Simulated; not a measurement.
# Bands by layer and vacuum level of monolayer H-MoS2, part 3 of 3

How far below the vacuum do the levels of monolayer H-MoS2 lie, and where along the normal do they sit?

What experiments report for this system:
- Band energy, valence band maximum at K above that at Gamma: 0.16 eV (scanning tunnelling spectroscopy; monolayer grown on HOPG; 77 K; Difference of STS thresholds assigned to K and Gamma; monolayer on graphite). “Determination of band alignment in the single-layer MoS2/WSe2 heterojunction”, 2015, pmc:4518320.
- Spin–orbit splitting, valence band splitting at K: 144 meV (ARPES, EDC fit, hv=31 eV; MBE-grown epitaxial monolayer islands on graphene/Ir(111); 20 K; From a fit to the energy distribution curve at K; supported on graphene/Ir(111)). “Narrow photoluminescence peak of epitaxial MoS2 on graphene/Ir(111)”, 2018, arxiv:1809.01886.
- Band energy, valence band maximum at Gamma relative to Fermi level, monolayer: -1.68 eV (ARPES; CVD monolayer flake transferred onto epitaxial graphene on SiC; 300 K; Referenced to the Fermi level, so depends on doping and band alignment with the graphene/SiC substrate). “Large area molybdenum disulphide- epitaxial graphene vertical Van der Waals heterostructures”, 2016, pmc:4894673.

DFT, r2SCAN, plane-wave PAW, default files, scalar-relativistic (the session's first sound run).

So far, gap on the k-mesh (eV): step 2 (the crystal that the slab is cut from) 1.18; step 3 (relaxation) 1.67; step 4 (bands by layer) 1.67.

## (5) With spin–orbit coupling

This step: DFT, r2SCAN, plane-wave PAW, default files, with spin-orbit coupling.

Spin–orbit coupling splits and shifts levels of heavy atoms, so the bands are solved again with spinors.

input.yaml reads:

```yaml
crystal:
  lattice:
    - [3.1837189488, 3.0e-10, 0.0]
    - [-1.5918594747, 2.757181488, 0.0]
    - [0.0, 0.0, 18.1039034533]
  atoms:
    - { symbol: S, position: [0.6666666667, 0.3333333333, 0.585724702] }
    - { symbol: Mo, position: [0.3333333333, 0.6666666667, 0.5] }
    - { symbol: S, position: [0.6666666667, 0.3333333333, 0.414275298] }
kpoints:
  mp_grid: { grid: [12, 12, 1] }
  band_path:
    path:
      - [0.3333333333333, 0.3333333333333, 0.0]
      - [0.0, 0.0, 0.0]
      - [0.5, 0.0, 0.0]
      - [0.3333333333333, 0.3333333333333, 0.0]
    npoints: 20
scf:
  occupations: { method: fermi_dirac, width: 0.02 }
  n_extra_bands: 16
hamiltonian:
  xc: r2scan
  pseudopotentials: { kind: paw_fr }
output:
  forces: true
  write_potential: true
  volumetric_format: []
  fatbands: true
magnetization:
  noncollinear: true
  spin_orbit: true
```

On the command line:

```console
$ dft run input.yaml --threads 2 --pin off --max-ram 4096MiB --backend cpu --events-out ev --progress --plain --runs-dir out
```

The job ended after 2.3 min (2 threads of Arm Neoverse V2, shared host; peak memory 1.1 GiB).

This step gave:

```
free energy                                                         : -6775.7950 eV
Fermi energy                                                        : 0.2151 eV
gap on the k-mesh                                                   : 1.666 eV
gap on the path                                                     : 1.666 eV
least direct gap on the path                                        : 1.684 eV
valence top on path                                                 : 0 eV
ionisation potential, upper face                                    : 6.100 eV
upper vacuum level less the lowest empty level (Kohn–Sham affinity) : 4.434 eV
ionisation potential, lower face                                    : 6.100 eV
```

The electronic bands at the labelled points (eV, zero at the valence-band maximum; v1 is the highest filled band, c1 the lowest empty one):

```
  point     v4     v3     v2     v1    c1    c2    c3    c4
      K  -2.34  -2.31  -0.17  -0.02  1.67  1.67  3.24  3.27
halfway  -1.20  -1.16  -0.91  -0.84  2.02  2.10  2.56  2.58
      Γ  -1.68  -1.68   0.00   0.00  2.84  2.84  2.92  2.92
halfway  -1.45  -1.45  -0.78  -0.78  2.30  2.30  2.46  2.46
      M  -1.18  -1.18  -0.70  -0.70  2.30  2.30  2.84  2.84
halfway  -2.04  -2.04  -0.48  -0.36  2.14  2.19  3.08  3.23
      K  -2.34  -2.31  -0.17  -0.02  1.67  1.67  3.24  3.27
```

Side by side:

```
                                                                quantity  this run  base run  difference
                                   ionisation potential, upper face (eV)    6.0996    6.1041    -0.00450
upper vacuum level less the lowest empty level (Kohn–Sham affinity) (eV)     4.434    4.4314     0.00260
                                                  gap on the k-mesh (eV)    1.6656    1.6726    -0.00700
```

The path shows an indirect gap of 1.67 eV (valence top at Γ, conduction bottom at K). The least direct gap is 1.68 eV.

## (6) Density and potential on the grid

This step: DFT, r2SCAN, plane-wave PAW, default files, scalar-relativistic.

The density, the localisation function and the potential are written on the grid, to look at the bonding.

input.yaml reads:

```yaml
crystal:
  lattice:
    - [3.1837189488, 3.0e-10, 0.0]
    - [-1.5918594747, 2.757181488, 0.0]
    - [0.0, 0.0, 18.1039034533]
  atoms:
    - { symbol: S, position: [0.6666666667, 0.3333333333, 0.585724702] }
    - { symbol: Mo, position: [0.3333333333, 0.6666666667, 0.5] }
    - { symbol: S, position: [0.6666666667, 0.3333333333, 0.414275298] }
kpoints:
  mp_grid: { grid: [12, 12, 1] }
scf:
  occupations: { method: fermi_dirac, width: 0.02 }
  n_extra_bands: 8
hamiltonian:
  xc: r2scan
  pseudopotentials: { kind: paw }
output:
  forces: true
  write_density: true
  write_potential: true
  elf: true
  volumetric_format: npy
```

Wall time 7.2 s (2 threads); peak memory 0.65 GiB.

This step gave:

| Quantity | Value |
| --- | --- |
| free energy | -6782.1208 eV |
| Fermi energy | 0.2106 eV |
| gap on the k-mesh | 1.673 eV |
| ionisation potential, upper face | 6.104 eV |
| upper vacuum level less the lowest empty level (Kohn–Sham affinity) | 4.431 eV |
| ionisation potential, lower face | 6.104 eV |

ELF in the ca plane at fractional y = 0.333, with atoms of S within 0.2 Å of it. It is the smooth field of the valence electrons, not physical close to the nuclei.

Ten even steps from '0' (0.00) to '9' (0.94), each cell a mean:
```
00000000000002578888621478898631000000000000
00000000000014799846732674599863000000000000
00000000000025899603732661299973100000000000
00000000000014799857732585699862000000000000
00000000000001478888521378888630000000000000
00000000000000013454223235542100000000000000
00000000000000000111134111100000000000000000
00000000000000124565222246653100000000000000
```
Columns run along c (18.1 Å), rows up along a (3.2 Å). Atoms in or near the plane, at fractional coordinates: S at (0.59, 0.67), S at (0.41, 0.67).

Valence density in the ca plane at fractional y = 0.333, with atoms of S within 0.2 Å of it. It is the smooth field of the valence electrons, not physical close to the nuclei.

Ten even steps from '0' (0.0 e/Å³) to '9' (1.1 e/Å³), each cell a mean:
```
00000000000000002677432367741000000000000000
00000000000000016979632488883000000000000000
00000000000000027827732484594100000000000000
00000000000000015989632489883000000000000000
00000000000000002566433357631000000000000000
00000000000000000122356322210000000000000000
00000000000000000011267421100000000000000000
00000000000000001233345333210000000000000000
```
Columns run along c (18.1 Å), rows up along a (3.2 Å). Atoms in or near the plane, at fractional coordinates: S at (0.59, 0.67), S at (0.41, 0.67).

Electrostatic potential energy in the ca plane at fractional y = 0.333, with atoms of S within 0.2 Å of it. With pseudopotentials it is smooth inside the atoms' cores, unlike the true potential.

Ten even steps from '0' (-34 eV) to '9' (5 eV), each cell a mean:
```
99999999999999998535777763379999999999999999
99999999999999995000588720028999999999999999
99999999999999994010488710117999999999999999
99999999999999996000588730038999999999999999
99999999999999998646777775579999999999999999
99999999999999999988754688899999999999999999
99999999999999999998743588999999999999999999
99999999999999999888765688899999999999999999
```
Columns run along c (18.1 Å; values clipped at the 3rd and 97th percentile), rows up along a (3.2 Å). Atoms in or near the plane, at fractional coordinates: S at (0.59, 0.67), S at (0.41, 0.67).

## (7) What came out

| Item | Value |
| --- | --- |
| ionisation potential | 6.10 eV |
| electron affinity (Kohn–Sham) | 4.43 eV |

In words: The valence top of monolayer H-MoS2 lies 6.10 eV below the vacuum and the lowest empty level 4.43 eV without spin–orbit coupling (6.10 and 4.43 eV with it). The gap on the path is indirect, from Γ to K; with spin–orbit coupling it is nearly direct (the least direct gap, at K, is within 0.03 eV), 1.67 eV. The scalar-relativistic gap is 0.49 eV wider than in the crystal as given, the usual direction, since the bands that disperse along the stacking narrow in few sheets; relaxation of the sheet may add to it. At 1486.7 eV the valence spectrum has its highest listed peaks within 13 eV at 0.8 eV (Mo 4d), 3.4 eV (Mo 4d), 4.1 eV (mixed, Mo 4d leading), 5.4 eV (Mo 4d) and 12.8 eV (S 3s). The shell named is the one with most of the intensity, cross sections included, not always the one with most states there. In the main run, from 1486.7 eV towards hard X-rays the S 3s share grows by 26 points, as its cross section falls more slowly with photon energy than those of the shells it gains on. With spin-orbit coupling on, the ionisation potential stays within 0.02 eV. Against experiment, the valence top at K less that at Γ, with spin–orbit coupling, is -0.02 eV here and 0.16 eV measured (“Determination of band alignment in the single-layer MoS2/WSe2 heterojunction”, 2015, pmc:4518320), 0.18 eV lower in the calculation. Against experiment, the spin–orbit splitting of the valence top at K is 0.15 eV here and 0.14 eV measured (“Narrow photoluminescence peak of epitaxial MoS2 on graphene/Ir(111)”, 2018, arxiv:1809.01886), alike to 0.05 eV. The measured sheets lay on substrates, which the free-standing cell leaves out. The affinity uses the Kohn–Sham gap, which is too small, so the true affinity is lower and the true ionisation potential usually higher.

[Logs are printed without paths, hosts, clocks, repeated set-up lines and the standing remarks that a program may print on its own settings, such as how far it seeks lower states.]

[Hosts, paths, dates, database ids (printed as entryN), source tags and the programs' standing remarks are cut or masked in the printed files.]

[Maps of the electrostatic potential energy from the program leave out the sawtooth potential of an applied field or a dipole correction, so their vacuum need not be flat; work functions include it.]
